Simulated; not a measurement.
# In_Zn in ZnS (F-43m), charge +1, part 2 of 2

Aim: the structure, spin and electronic states of In_Zn in ZnS (F-43m) with charge +1. The model is a cell of 54 host atoms with 1 Zn taken out and 1 In put in.

Plane-wave PAW DFT, r2SCAN; relaxation and single points of a defect supercell at fixed charge in a uniform background.

So far: Set-up; Relaxation, r2SCAN.

**3. Single point**

Level of this step: plane-wave PAW DFT, r2SCAN; single point of a charged defect supercell on the structure relaxed with r2SCAN; PAW set soft_1.

The relaxed structure is kept and the sampling changed to a 2×2×2 shifted mesh. This run also reports how far each state near the gap is spread.

The sampling is now a 2×2×2 shifted mesh.

Contents of qp1.point/input.yaml:

```yaml
crystal:
  checkpoint: "../qp1.relax.run"
  host: checkpoint
total_charge: 1
basis:
  ecutwfc: 500
  xc_grid: 2
hamiltonian:
  xc: r2scan
  pseudopotentials: { kind: paw, paw: { folder: soft_1 } }
kpoints:
  mp_grid: { grid: [2, 2, 2], shift: [0.5, 0.5, 0.5] }
scf:
  occupations: { method: fermi_dirac, width: 0.01 }
  max_iter: 60
output:
  forces: true
  eigenvalues: true
  charged_corrections:
    epsilon: 6.09
    static_epsilon: 9.21
    defect_position: [0.666667, 0.333333, 0.666667]
  eigenstates: { localisation: true }
  populations: true
  band_densities: [{ bands: [v1, v1] }, { bands: [c1, c1] }]
  write_density: true
  write_potential: true
  volumetric_format: npy
checkpoint:
  read: "../qp1.relax.run"
  write: "../qp1.point.run"
  compress: false
  write_wavefunctions: false
  write_every: 100000
```

Command:

```
dft run input.yaml --threads 4 --pin off --max-ram 15073MiB --backend cpu --events-out ev --progress --plain --runs-dir out
```

Numbers of over 12 decimals in the logs are rounded to 6 here.

Output:

```text
[...]
crystal.checkpoint: the structure is that of <dir>, a `relax` run, at its step 6: its result, under r2scan at a charge of 1 e; 54 atoms read, 0 with a starting moment; crystal.structure_sha256 for this input is
[...]
Crystal: 54 atoms, lattice volume = 1057.178 Å³
Basis set: ecut = 500 eV, 26813 PW (Γ), exchange–correlation on 180×180×180 points (8 copies of the dense FFT grid, shifted against one another)
Bands: 297, of which v1, the nominal top of the filled ones, is band 243 counted from 1 (242 counted from 0)
Symmetry: 1 space group operations
[...]
k-points: 4 of 8 (time reversal used)
[...]
Stability of the state it starts from, as read at its close in the unpolarized treatment: not read negative (Ritz values of 1 − χ₀K, real part plus size of imaginary part, from 0.93 to 1.1, by its mixing steps under no symmetry)
[...]
SCF iter   8: F=-116595.821320 eV  HF=-116595.821320 eV  |F-HF|=3.01e-8  |Δ(HF+E_count)|=   2.64e-8  Δρ=2.30e-6  dr2=3.19e-8  dr2_τ=5.11e-10  ethr=1.78e-11  ⟨swp⟩=9.2  Hψ=8737  notcnv=0
SCF 1 converged in 8 iterations: F = -116595.821320 eV  dr2 = 3.19e-8
[...]
SCF converged after 8 iterations
Free energy (F): -116595.821320 eV
[...]
Internal energy: -116595.821320 eV  (E = F + TS)
E sigma→0 (E₀):  -116595.821320 eV
Fermi energy:    7.141911 eV
[...]
--- Forces (eV/Å), atoms counted from 1 ---
  atom   1  Zn     0.02975548     0.02427619     0.02904546
  atom   2  S     -0.03272656    -0.01306661    -0.03083564
  [... 8 atoms left out ...]
  atom  11  Zn     0.02941309     0.02223661     0.02290912
  [... 10 atoms left out ...]
  atom  22  S     -0.00478030    -0.00367366    -0.00521425
  [... 1 atom left out ...]
  atom  24  S     -0.01035507    -0.00866536    -0.09306109
  [... 3 atoms left out ...]
  atom  28  S     -0.01132175    -0.08975008    -0.01132716
  [... 6 atoms left out ...]
  atom  35  Zn     0.01842170     0.03841221     0.03015663
  [... 4 atoms left out ...]
  atom  40  S     -0.09409926    -0.00838082    -0.00970315
  [... 2 atoms left out ...]
  atom  43  Zn     0.02123032     0.02152275     0.03096380
  [... 3 atoms left out ...]
  atom  47  In     0.01447885     0.01357119     0.01539153
  [... 3 atoms left out ...]
  atom  51  Zn     0.03193802     0.03765143     0.01841143
  [... 1 atom left out ...]
  atom  53  Zn     0.02261084     0.02830624     0.02254280
  [... 1 atom left out ...]
  max |Σ_I F_I| component: 8.34e-5 eV/Å
--- Charged-cell corrections in eV (Makov–Payne, q = +1.000 e, ε = 6.090 of the electrons, 9.210 with the ions) ---
[...]
E_corr1          = +0.335193  (monopole, q²α_M/2εL)
  F Makov-Payne    = n/a  (the rows are of the electrons' constant alone; dft place-levels tells what screens the charge)
[...]
--- Band table (eV) ---
[...]
[... further k-points left out ...]
--- Löwdin populations: 54 sites ---
  site symbol       q [e]
     0     Zn     10.6702
     1      S      7.1222
  [... 8 atoms left out ...]
    10     Zn     10.6675
  [... 10 atoms left out ...]
    21      S      6.8341
  [... 1 atom left out ...]
    23      S      6.8369
  [... 3 atoms left out ...]
    27      S      6.8371
  [... 6 atoms left out ...]
    34     Zn     10.6679
  [... 4 atoms left out ...]
    39      S      6.8370
  [... 2 atoms left out ...]
    42     Zn     10.6675
  [... 3 atoms left out ...]
    46     In     12.5116
  [... 3 atoms left out ...]
    50     Zn     10.6679
  [... 1 atom left out ...]
    52     Zn     10.6674
  [... 1 atom left out ...]
  spilling = 0.010142 (of n_electrons = 486.000000)
--- Band densities, each state counted as filled ---
  window                                       electrons  max residual (eV)  cut levels
  bands: [v1, v1]                               2.000000             2.1e-9           1
  bands: [c1, c1]                               2.000000             1.9e-4           0
```

Wall time 3.6 min (4 threads of Arm Neoverse V2, shared host); peak memory 7.1 GiB.

In the SCF lines HF is the Harris–Foulkes energy and dr2 the Hartree energy of the density residual, in eV; the loop may stop once dr2 is under the threshold and the program's other checks hold. Hψ counts applications of the Hamiltonian.

Under r2SCAN at a 2×2×2 shifted mesh the largest force component on this structure is 0.09 eV/Å.

States next to the filling edge at the first k-point, on the run's own zero (eigenstates.tsv). The participation number counts the atoms that a state is spread over, of 54; bands count from 0.

```
spin  band  energy (eV)  occupation  participation  largest share on  share
both   237        5.035        2.00           35.9                S6   0.04
both   238        5.160        2.00           40.6               S14   0.05
both   239        5.233        2.00           42.0               S54   0.03
both   240        5.233        2.00           42.0                S2   0.04
both   241        5.657        2.00           39.7               S50   0.04
both   242        5.657        2.00           39.7                S8   0.04
both   243        8.620        0.00           17.9              In47   0.18
both   244        9.229        0.00           27.9              In47   0.13
both   245        9.649        0.00           46.2               S22   0.04
both   246        9.793        0.00           46.5              In47   0.04
both   247        9.861        0.00           34.0              In47   0.10
```

Under r2SCAN at the first k-point of a 2×2×2 shifted mesh, the highest filled state is spread over 40 of 54 atoms, and the lowest empty one, 2.96 eV above it, is spread over 18 of 54 atoms.

Löwdin populations of the atoms near the centre, and their excess over far atoms of the same element, which can also hold differences between inequivalent host sites (the log counts sites from 0):

```
atom  distance from the centre (Å)  electrons  excess
In47                          0.02     12.512       -
 S28                          2.45      6.837  -0.286
 S24                          2.45      6.837  -0.286
 S40                          2.45      6.837  -0.286
 S22                          2.47      6.834  -0.289
Zn53                          3.86     10.667  -0.003
Zn11                          3.86     10.667  -0.003
Zn43                          3.87     10.667  -0.003
```

Smooth density of the highest filled band in the ac plane at fractional y = 0.333, through the centre, with atoms of Zn and In within 0.45 Å of it.

Ten steps, logarithmic in the rise over the least value, from '0' (0.00 × 1e-2 Å⁻³) to '9' (3.54 × 1e-2 Å⁻³), each cell a mean:
```
87334543117741344310177524553105
34235676411321356542013325676420
00124677642001245654200124677753
20002467764200023454310002467765
31000245654210001233320000135555
21000012332210000011110000012332
40000001255200000001220000000246
96112210269720121001332101110148
87324442027741233210133212332003
34234665312431345431002112444310
00124677642001245654200002356542
20002467764200124555320001245654
21000235654310002344321000023454
10000012333210000122210000001222
30001001355200110013330001100134
85123211369841332114796223321148
87334542127962455421488524553115
34235665311432467652013325676520
10124677642012357765310124677753
20002467764100135666421002467764
31000235554210012455431000134554
21000012222100000122221000002222
40001001355200000023551001000246
95123210269730222013797313320259
```
Columns run along a (11.4 Å), rows up along c (11.4 Å). Atoms in or near the plane, at fractional coordinates: Zn at (0.00, 0.00), Zn at (0.00, 0.33), Zn at (0.00, 0.67), Zn at (0.33, 0.00), Zn at (0.33, 0.33), Zn at (0.33, 0.67), Zn at (0.67, 0.00), Zn at (0.67, 0.33), In at (0.67, 0.67).

Smooth density of the lowest empty band in the ac plane at fractional y = 0.333, through the centre, with atoms of Zn and In within 0.45 Å of it.

Ten even steps from '_' (-0.052 Å⁻³) to '@' (0.072 Å⁻³), each cell a mean:
```
================================================================
================================++++++==========================
================================++**##++========================
==================================++++++========================
================================================================
================================++**########**++================
================================++##@@%%**##@@%%**==============
==================================++%%%%--__==%%##++============
====================================++##**::::**##++============
================================++**++==**%%@@@@##++==++**++====
==================================**##++==**%%@@##++==++##**====
====================================++++====++**++++====++++====
================================================================
================================================================
================================================================
================================================================
================================================================
================================================================
================================================================
================================================================
================================================================
================================================================
================================================================
================================================================
```
Columns run along a (11.4 Å), rows up along c (11.4 Å). Atoms in or near the plane, at fractional coordinates: Zn at (0.00, 0.00), Zn at (0.00, 0.33), Zn at (0.00, 0.67), Zn at (0.33, 0.00), Zn at (0.33, 0.33), Zn at (0.33, 0.67), Zn at (0.67, 0.00), Zn at (0.67, 0.33), In at (0.67, 0.67).

Electrostatic potential energy in the ac plane at fractional y = 0.333, through the centre, with atoms of Zn and In within 0.45 Å of it. With pseudopotentials it is smooth inside the atoms' cores, unlike the true potential.

Ten even steps from '_' (-58 eV) to '@' (10 eV), each cell a mean:
```
__..==%%@@@@@@@@%%==..__::##@@@@@@@@@@%%==..__--##@@@@@@@@@@**::
++==**%%@@%%##%%%%%%##++++##@@@@%%##%%@@%%##++++##@@@@%%##%%@@##
@@@@@@@@@@@@##**##@@@@@@@@@@@@@@%%####%%@@@@@@@@@@@@@@%%**##%%@@
@@@@@@@@@@@@@@%%%%%%@@@@@@@@@@@@@@@@%%%%@@@@@@@@@@@@@@@@%%%%%%@@
@@@@@@@@@@@@@@@@@@@@@@@@@@@@@@@@@@@@@@@@@@@@@@@@@@@@@@@@@@@@@@@@
%%@@@@@@@@@@@@@@%%##%%@@@@@@@@@@@@@@%%##**##%%@@@@@@@@@@@@%%####
--**@@@@@@@@@@%%++::::++%%@@@@@@@@%%##======++%%@@@@@@@@@@##==::
__..**@@@@@@@@%%++..____==%%@@@@@@@@##==------++%%@@@@@@@@%%--__
____==%%@@@@@@@@%%==..__::##@@@@@@@@%%**==----==**%%@@@@@@@@##--
**++**%%@@%%##%%%%%%**++++##@@@@%%%%%%%%##++==++**%%@@%%%%%%@@%%
@@@@@@@@@@@@##**##@@@@@@@@@@@@@@%%####%%@@%%%%%%%%@@@@%%####%%@@
@@@@@@@@@@@@@@%%%%%%@@@@@@@@@@@@@@%%%%%%@@@@@@@@@@@@@@@@%%%%%%@@
@@@@@@@@@@@@@@@@@@@@@@@@@@@@@@@@@@@@@@@@@@@@@@@@@@@@@@@@@@@@@@@@
@@@@@@@@@@@@@@@@%%##%%@@@@@@@@@@@@@@@@%%%%@@@@@@@@@@@@@@@@@@%%%%
==##@@@@@@@@@@%%**--::++%%@@@@@@@@@@%%++--==**@@@@@@@@@@@@##==--
__::##@@@@@@@@@@**..____==%%@@@@@@@@%%==____..++%%@@@@@@@@##--__
____==%%@@@@@@@@%%++..__::**@@@@@@@@@@##--____--##@@@@@@@@@@**::
====++%%@@%%##%%%%%%##++++##@@@@%%##%%%%%%++====##@@@@%%##%%%%##
@@%%%%@@@@@@##**##@@@@@@@@@@@@@@%%##**%%@@@@%%%%@@@@@@%%**##%%@@
@@@@@@@@@@@@@@%%%%%%@@@@@@@@@@@@@@%%%%%%@@@@@@@@@@@@@@@@%%%%%%@@
@@@@@@@@@@@@@@@@@@@@@@@@@@@@@@@@@@@@@@@@@@@@@@@@@@@@@@@@@@@@@@@@
@@@@@@@@@@@@@@@@%%##%%@@@@@@@@@@@@@@@@%%##%%@@@@@@@@@@@@@@%%##%%
==##@@@@@@@@@@%%++::::++%%@@@@@@@@@@%%++::::++%%@@@@@@@@@@##--::
__::##@@@@@@@@%%++..____==%%@@@@@@@@%%++______==%%@@@@@@@@##--__
```
Columns run along a (11.4 Å; values clipped at the 3rd and 97th percentile), rows up along c (11.4 Å). Atoms in or near the plane, at fractional coordinates: Zn at (0.00, 0.00), Zn at (0.00, 0.33), Zn at (0.00, 0.67), Zn at (0.33, 0.00), Zn at (0.33, 0.33), Zn at (0.33, 0.67), Zn at (0.67, 0.00), Zn at (0.67, 0.33), In at (0.67, 0.67).

**4. Summary of results**

```yaml
charge: +1
total_moment: none, the run has no spin polarisation
energy_gained_in_the_first_finished_relaxation_of_this_state_as_set_up: 1.19 eV, from the randomly displaced start
largest_displacement_from_the_ideal_sites: 0.13 Å
neighbours_of_in47: S 2.45, S 2.45, S 2.45, S 2.46, Zn 3.87, Zn 3.87, Zn 3.87, Zn 3.87, Zn 3.87, Zn 3.87, Zn 3.87, Zn 3.87, Zn 3.87, Zn 3.88 Å
correction_by_place_levels_image_charge_and_alignment_r2scan: 0.34 eV
move_of_in47_off_its_site: 0.01 Å
highest_filled_state_at_the_first_k_point: spread over 40 of 54 atoms
lowest_empty_state_at_the_first_k_point: 2.96 eV above it, spread over 18 of 54 atoms
```

**Reading.** At charge +1 the cell relaxes by 1.19 eV from its start (a figure that depends in part on that start) in its first finished relaxation; after the last one (r2SCAN) atoms stand up to 0.13 Å from the ideal sites; at the first k-point the highest filled state is spread over 40 of 54 atoms and the lowest empty one lies 2.96 eV above it. place-levels (r2SCAN) holds charge +1 at 0 μB, and puts (+1/0) at 2.78 eV above the valence top, with a gap of 2.70 eV. The energy fell by 1.194 eV from the randomly displaced start; against the sites as typed, S22 ends farthest off, by 0.13 Å, once the mean shift is taken out. Against a neutral run at the same places, place-levels reads the difference in charge as narrow (1.39 Å where it is widest against the cell, wide from 1.62 Å); the carrier so read can be that of either run. Limits: r2SCAN makes the gap too small and tends to spread out bound carriers; spin–orbit coupling, which can matter with heavy atoms, is left out.

[Logs are printed without paths, hosts, clocks, repeated set-up lines and the standing remarks that a program may print on its own settings, such as how far it seeks lower states.]

[Hosts, paths, dates, database ids (printed as entryN), source tags and the programs' standing remarks are cut or masked in the printed files.]

[A defect's name tells the site on which it was built; relaxed atoms can leave that site.]

[For some hosts the program warned that the k-mesh of the response run may be too coarse for force constants and the static dielectric constant; such warnings are not shown here.]
